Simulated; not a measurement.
# Sb2Se3 (Antimonselite): the dielectric response by several routes, part 2 of 2

How strongly does Sb2Se3 (Antimonselite) screen? Routes: perturbation theory, a sum over states and the RPA step of G0W0.

Linear response on PBE, plane waves, PAW. Known limits of the many-body steps: not at the basis limit; no spin-orbit coupling; coarse k mesh.

So far. Step 2 (Response to a homogeneous field): One over ε∞ averages 0.06, well under the quarter of exact exchange in PBE0, which by this rule of thumb may open the gap too far. Step 3 (Independent-particle spectrum): The sum gives ε∞ = 15.28, 21.91 and 22.29 without local fields.

In doubt: the program warns that the response may not be converged on this k-mesh (step 2), which bears on dielectric and field responses.

**3. Independent-particle spectrum (continued)**

Level of this step: independent-particle optics on PBE, plane waves, PAW.

Independent particles, no local fields, Gaussian width 0.2 eV. Loss function against photon energy; read off at these points:

| photon energy (eV) | xx | yy | zz |
| --- | --- | --- | --- |
| 0.50 | 0 | 0 | 0 |
| 1.00 | 0.00180 | 2.6e-4 | 0.00317 |
| 1.50 | 0.0139 | 0.00715 | 0.0119 |
| 2.00 | 0.0220 | 0.0199 | 0.0200 |
| 2.50 | 0.0293 | 0.0252 | 0.0251 |
| 3.00 | 0.0427 | 0.0412 | 0.0336 |
| 3.50 | 0.0577 | 0.0526 | 0.0366 |
| 4.00 | 0.0686 | 0.0694 | 0.0534 |
| 4.50 | 0.0813 | 0.0865 | 0.0637 |
| 5.00 | 0.0904 | 0.105 | 0.0822 |
| 5.50 | 0.127 | 0.160 | 0.124 |
| 6.00 | 0.157 | 0.204 | 0.220 |
| 6.50 | 0.196 | 0.209 | 0.320 |
| 7.00 | 0.220 | 0.206 | 0.323 |
| 7.50 | 0.219 | 0.251 | 0.276 |
| 8.00 | 0.227 | 0.241 | 0.258 |
| 8.50 | 0.203 | 0.238 | 0.251 |
| 9.00 | 0.192 | 0.245 | 0.263 |
| 9.50 | 0.198 | 0.257 | 0.258 |
| 10.00 | 0.216 | 0.286 | 0.245 |
| 10.50 | 0.220 | 0.302 | 0.260 |
| 11.00 | 0.253 | 0.349 | 0.305 |
| 11.50 | 0.296 | 0.374 | 0.355 |
| 12.00 | 0.356 | 0.434 | 0.415 |
| 12.50 | 0.426 | 0.531 | 0.492 |
| 13.00 | 0.517 | 0.614 | 0.617 |
| 13.50 | 0.693 | 0.775 | 0.765 |
| 14.00 | 0.849 | 1.01 | 0.901 |
| 14.50 | 1.06 | 1.25 | 1.21 |
| 15.00 | 1.37 | 1.45 | 1.40 |
| 15.50 | 1.63 | 1.70 | 1.63 |
| 16.00 | 1.84 | 1.89 | 1.78 |
| 16.50 | 2.13 | 2.06 | 2.08 |
| 17.00 | 2.54 | 2.50 | 2.53 |
| 17.50 | 3.61 | 3.29 | 3.62 |
| 17.90 | 4.13 | 3.69 | 4.05 |
| 18.00 | 4.17 | 3.71 | 4.02 |
| 18.50 | 3.77 | 3.35 | 3.47 |
| 19.00 | 2.95 | 2.76 | 2.73 |
| 19.50 | 2.25 | 2.22 | 2.12 |
| 20.00 | 1.68 | 1.78 | 1.69 |
| 20.50 | 1.29 | 1.47 | 1.32 |
| 21.00 | 1.00 | 1.15 | 1.04 |
| 21.50 | 0.809 | 0.893 | 0.840 |
| 22.00 | 0.661 | 0.722 | 0.707 |
| 22.50 | 0.556 | 0.575 | 0.571 |
| 23.00 | 0.489 | 0.456 | 0.502 |
| 23.50 | 0.405 | 0.397 | 0.430 |
| 24.00 | 0.362 | 0.333 | 0.363 |
| 24.50 | 0.313 | 0.289 | 0.305 |
| 25.00 | 0.270 | 0.247 | 0.250 |

**4. RPA screening from the G0W0 run**

Now the one-shot GW correction: screening in the RPA, then the self-energy of the levels asked for.

This step: G0W0 on PBE, plane waves, PAW.

input.yaml reads:

```yaml
crystal:
  lattice:
    - [11.77, 0.0, 0.0]
    - [0.0, 3.962, 0.0]
    - [0.0, 0.0, 11.62]
  atoms:
    - { symbol: Sb, position: [0.0305, 0.25, 0.328] }
    - { symbol: Sb, position: [0.9695, 0.75, 0.672] }
    - { symbol: Sb, position: [0.4695, 0.75, 0.828] }
    - { symbol: Sb, position: [0.5305, 0.25, 0.172] }
    - { symbol: Sb, position: [0.1478, 0.75, 0.0397] }
    - { symbol: Sb, position: [0.8522, 0.25, 0.9603] }
    - { symbol: Sb, position: [0.3522, 0.25, 0.5397] }
    - { symbol: Sb, position: [0.6478, 0.75, 0.4603] }
    - { symbol: Se, position: [0.0534, 0.25, 0.8732] }
    - { symbol: Se, position: [0.9466, 0.75, 0.1268] }
    - { symbol: Se, position: [0.4466, 0.75, 0.3732] }
    - { symbol: Se, position: [0.5534, 0.25, 0.6268] }
    - { symbol: Se, position: [0.1302, 0.75, 0.4434] }
    - { symbol: Se, position: [0.8698, 0.25, 0.5566] }
    - { symbol: Se, position: [0.3698, 0.25, 0.9434] }
    - { symbol: Se, position: [0.6302, 0.75, 0.0566] }
    - { symbol: Se, position: [0.2132, 0.25, 0.1935] }
    - { symbol: Se, position: [0.7868, 0.75, 0.8065] }
    - { symbol: Se, position: [0.2868, 0.75, 0.6935] }
    - { symbol: Se, position: [0.7132, 0.25, 0.3065] }
kpoints:
  mp_grid: { grid: [2, 4, 2] }
hamiltonian:
  xc: pbe
scf:
  occupations: { method: fixed }
gw:
  n_empty_bands: 1419
  ecut_chi: 110.0
  qp_bands: [v2, c2]
  qp_kpoints: band_edges
  screening: { model: contour_deformation }
```

Started as:

```bash
$ dft run input.yaml --threads 32 --pin off --max-ram 82944MiB --backend cuda --events-out ev --progress --plain --runs-dir out --devices 1 --max-vram 78GiB
```

Numbers of over 12 decimals in the logs are rounded to 6 here.

The program printed:

```text
GPUs: using 1 of 1 available (devices: 1).
[...]
GPU FFT provider: cuFFT
GPU libraries: cuBLAS 13.8.1, cuFFT 12.4.0, cuSOLVER 12.3.2
[...]
Crystal: 20 atoms, lattice volume = 541.872 Å³
Basis set: ecut = 420 eV, 10641 PW (Γ)
Bands: 188, of which v1, the nominal top of the filled ones, is band 156 counted from 1 (155 counted from 0)
Symmetry: 8 space group operations
[...]
k-points: 12 of 16
[...]
1   158      9.4348   -10.0071    -3.1925   -13.2115  0.7653     9.4468     9.4468  root
[...]
10   155      7.9497   -16.4844     1.3779   -14.7253  0.7365     7.5650     7.5686  root
    10   156      7.9497   -16.4844     1.3779   -14.7253  0.7365     7.5650     7.5686  root
    10   157     10.3136    -9.7693    -3.4959   -13.3144  0.7597    10.3629    10.3628  root
    10   158     10.3136    -9.7693    -3.4959   -13.3144  0.7597    10.3629    10.3628  root
[key lines of the parts left out:]
SCF converged after 8 iterations
Free energy (F): -117509.738122 eV
Fermi energy:    8.405771 eV
```

It took 1.9 min on 1 × NVIDIA GB200 (shared by 2 runs) with 32 threads of Arm Neoverse V2, shared host; peak memory 8.8 GiB.

This step gave:

```
bands summed                                 : 1575
RPA ε∞ on this mesh (eigenvalues)            : 11.72, 17.69, 18.45
plane waves in the screening matrix          : 1449
G0W0 gap on the mesh                         : 1.371 eV
k of the valence top                         : 0, 0, 0
k of the conduction bottom                   : 0, 0, -0.5
starting gap on the mesh                     : 1.029 eV
least direct G0W0 gap on the computed points : 1.431 eV
```

The gap on the mesh goes from 1.03 eV to 1.37 eV, a correction of +0.34 eV, though a band edge has moved to another state.

Mean over the mesh in bins of 0.25 1/Å. Table of static inverse dielectric function, diagonal by length of q+G:

| length of q+G (Å⁻¹) | static inverse dielectric function, diagonal |
| --- | --- |
| 0.27 | 0.0921 |
| 0.51 | 0.148 |
| 0.78 | 0.227 |
| 0.99 | 0.299 |
| 1.25 | 0.386 |
| 1.51 | 0.471 |
| 1.75 | 0.545 |
| 2.01 | 0.614 |
| 2.25 | 0.671 |
| 2.50 | 0.721 |
| 2.75 | 0.762 |
| 3.00 | 0.797 |
| 3.25 | 0.828 |
| 3.51 | 0.857 |
| 3.76 | 0.883 |
| 4.01 | 0.906 |
| 4.25 | 0.925 |
| 4.50 | 0.940 |
| 4.75 | 0.953 |
| 5.00 | 0.963 |
| 5.25 | 0.971 |

**5. The values together**

Times are wall times on 1 × NVIDIA GB200 (shared by 2 runs) with 32 threads of Arm Neoverse V2, shared host, good to a factor of about two.

| method | mesh | ε∞, low | middle | high | mean | time |
| --- | --- | --- | --- | --- | --- | --- |
| perturbation theory (local fields and xc kernel) | 2×6×2 (response on 504 points) | 11.92 | 19.87 | 20.77 | 17.52 | 40 s |
| sum over states (no local fields) | 2×6×2 | 15.28 | 21.91 | 22.29 | 19.82 | 37 s |
| RPA with local fields, on the GW mesh | 2×4×2 | 11.72 | 17.69 | 18.45 | 15.95 | 1.9 min |

**6. Results**

* perturbation theory (local fields and xc kernel): 11.92, 19.87, 20.77
* sum over states (no local fields): 15.28, 21.91, 22.29
* RPA with local fields, on the GW mesh: 11.72, 17.69, 18.45

What this shows: Mean Born effective charge: Sb1 4.73, Sb5 4.54, Se9 -3.17, Se13 -3.30, Se17 -2.79 e. The ε₂ (xx) has its highest peak at 2.9 eV. The loss function (xx) has its highest peak at 18 eV. The sum without local fields gives 19.82 in the mean against 17.52 by perturbation theory; local fields lower ε∞ and the xc kernel gives part of it back, though the sum also carries the error of its own mesh. The RPA values on the 2×4×2 mesh average 0.91 times those of perturbation theory (means 15.95 and 17.52, which can hide unlike anisotropies). Without the xc kernel RPA should lie a little lower, as the mean does. PBE usually puts the gap too low, which tends to raise ε∞. Ions are clamped, so the lattice part of the static constant is not in these numbers.

[Paths, hosts, dates, memory and timing lines, banners, echoed tables and standing remarks are left out of the program output.]

[Logs are printed without paths, hosts, clocks, repeated set-up lines and the standing remarks that a program may print on its own settings, such as how far it seeks lower states.]

[Runs of the session that timed out or met a known fault of the program may be left out.]

[Cells called generated may have been cut or substituted from an entry of the Crystallography Open Database or the Materials Project.]

[Hosts, paths, dates, database ids (printed as entryN), source tags and the programs' standing remarks are cut or masked in the printed files.]
